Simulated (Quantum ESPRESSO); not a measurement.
The K K edge of atom 3 in K4Br2O (I4/mmm), with 1 O at 2.57 Å (terminal, site symmetry 4mm), was computed in 2 ways: full core hole (charged cell) and no core hole. Program and functional: Quantum ESPRESSO XSpectra, LDA, Lorentzian half width 0.37 eV up to 4 eV, rising linearly to 2.5 eV at 25 eV; cells of 7 and 14 atoms (the run without a hole in the smaller).

Each run is counted from its own lowest empty level or Fermi level and scaled to a mean of 1 over its first 20 eV. (XSpectra's own axis starts at xe0, in the gap; it has been shifted.)

| E (eV) | run 1 | run 2 |
| --- | --- | --- |
| -2.0 | 0.04 | 0.03 |
| -1.0 | 0.06 | 0.04 |
| 0.0 | 0.11 | 0.07 |
| 1.0 | 0.34 | 0.20 |
| 2.0 | 0.81 | 0.54 |
| 3.0 | 1.28 | 0.59 |
| 4.0 | 1.33 | 1.14 |
| 5.0 | 1.31 | 1.22 |
| 6.0 | 1.19 | 1.22 |
| 7.0 | 1.05 | 1.37 |
| 8.0 | 0.88 | 1.10 |
| 9.0 | 0.83 | 0.93 |
| 10.0 | 0.78 | 0.84 |
| 11.0 | 0.84 | 0.83 |
| 12.0 | 0.93 | 0.89 |
| 13.0 | 1.17 | 1.07 |
| 14.0 | 1.32 | 1.27 |
| 15.0 | 1.25 | 1.37 |
| 16.0 | 1.14 | 1.37 |
| 17.0 | 1.04 | 1.28 |
| 18.0 | 0.97 | 1.17 |
| 19.0 | 0.94 | 1.10 |
| 20.0 | 0.94 | 1.08 |
| 21.0 | 0.94 | 1.09 |
| 22.0 | 0.94 | 1.10 |
| 23.0 | 0.93 | 1.10 |
| 24.0 | 0.93 | 1.09 |
| 25.0 | 0.93 | 1.08 |
| 26.0 | 0.94 | 1.08 |
| 27.0 | 0.94 | 1.08 |
| 28.0 | 0.93 | 1.08 |
| 29.0 | 0.92 | 1.08 |
| 30.0 | 0.90 | 1.07 |
| 31.0 | 0.87 | 1.05 |
| 32.0 | 0.83 | 1.02 |

Q: Which run is which?

Run 1: full core hole (charged cell) (area from −2 to 6 eV 5.9, main maxima 3.1 eV (1.29), 4.3 eV (1.45) and 14.1 eV (1.32)). Run 2: no core hole (area from −2 to 6 eV 4.4, main maxima 2.4 eV (0.67), 4.4 eV (1.25), 6.9 eV (1.37) and 15.5 eV (1.38)). With each curve scaled to its own mean, the area from −2 to 6 eV with the hole is 5.9 against 4.4, and the centre of weight from −1 to 20 eV moves by -0.8 eV: the hole pulls the absorber's empty states down.

Wall times in the study that this comes from, which may hold more runs than are used here (LDA, K4Br2O, cutoff 49 Ry), on shared hosts:

| program | run | atoms | k-mesh | core hole | hardware | wall time |
| --- | --- | --- | --- | --- | --- | --- |
| Quantum ESPRESSO's pw.x | SCF | 7 | 7×7×7 | – | 4 MPI ranks of Intel Xeon 6975P-C (Granite Rapids) | 2.9 min |
| Quantum ESPRESSO's xspectra.x | a stored spectrum broadened anew | 7 | 6×6×6 | – | 1 thread of Intel Xeon 6975P-C (Granite Rapids) | 5.7 s |
| Quantum ESPRESSO's pw.x | SCF | 14 | 3×3×3 | FCH | 4 MPI ranks of Intel Xeon 6975P-C (Granite Rapids) | 80 s |
| Quantum ESPRESSO's xspectra.x | a stored spectrum broadened anew | 14 | 4×3×4 | FCH | 1 thread of Intel Xeon 6975P-C (Granite Rapids) | 2.5 s |

Each time is that of one step. Some steps read the files of earlier runs, which need not all be listed here.

[Hosts, paths, dates, database ids (printed as entryN), source tags and the programs' standing remarks are cut or masked in the printed files.]

[Lists of maxima count a maximum above −3 eV only where it reaches 4 % of the highest in the window and stands out from its surroundings by 2 % of it (1.5 % where it reaches 55 %); shoulders and weaker maxima are passed over, and of the rest the first, up to two pre-edge ones and the few strongest are named.]

[This study's Quantum ESPRESSO runs used version 7.5.]
